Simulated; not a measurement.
# Locating the muon in PbF2

The database entry behind the starting cell differs from later determinations by our own check (about 0.2 % short), so it need not match the best structure at ambient conditions.

Positive muons stop in PbF2. The zero-field polarisation below is simulated for a site relaxed by PBE, from the dipoles of the nearest spin-1/2 nuclei alone.

Zero field, powder, muon with the nuclei of the cluster table alone, static positions. The muon polarisation, P(t) by time:

| time (μs) | muon polarisation, P(t) |
| --- | --- |
| 0.0 | 1 |
| 0.5 | 0.532 |
| 1.0 | 0.118 |
| 1.5 | 0.472 |
| 2.0 | 0.594 |
| 2.5 | 0.274 |
| 3.0 | 0.328 |
| 3.5 | 0.438 |
| 4.0 | 0.160 |
| 4.5 | 0.243 |
| 5.0 | 0.639 |
| 5.5 | 0.377 |
| 6.0 | -0.00122 |
| 6.5 | 0.438 |
| 7.0 | 0.762 |
| 7.5 | 0.284 |
| 8.0 | 0.113 |
| 8.5 | 0.537 |
| 9.0 | 0.545 |
| 9.5 | 0.293 |
| 10.0 | 0.435 |
| 10.5 | 0.428 |
| 11.0 | 0.181 |
| 11.5 | 0.516 |
| 12.0 | 0.928 |
| 12.5 | 0.477 |
| 13.0 | 0.0833 |
| 13.5 | 0.532 |
| 14.0 | 0.719 |
| 14.5 | 0.243 |
| 15.0 | 0.168 |

**Question.** Which nuclei are coupled to the muon, and how far away are they?

The cluster is ¹⁹F at 1.08 Å and ¹⁹F at 1.23 Å. The muon's nearest atoms: F 1.08 Å, F 1.23 Å, Pb 2.53 Å, Pb 2.60 Å. Other geometries may fit nearly as well.

Measured cost of this study's runs, whether or not they are used above (relaxation of atoms and fields at the nuclei, HPb8F16, 25 atoms, k-mesh 2×2×2, cutoff 420 eV), all on 2 threads of Arm Neoverse V1, shared host:

| level | charge | runs | wall time |
| --- | --- | --- | --- |
| PBE | +1 | 2 | 2 to 3.3 min each |
| PBE, spin-polarised | 0 | 2 | 10 to 14 min each |

[Hosts, paths, dates, database ids (printed as entryN), source tags and the programs' standing remarks are cut or masked in the printed files.]
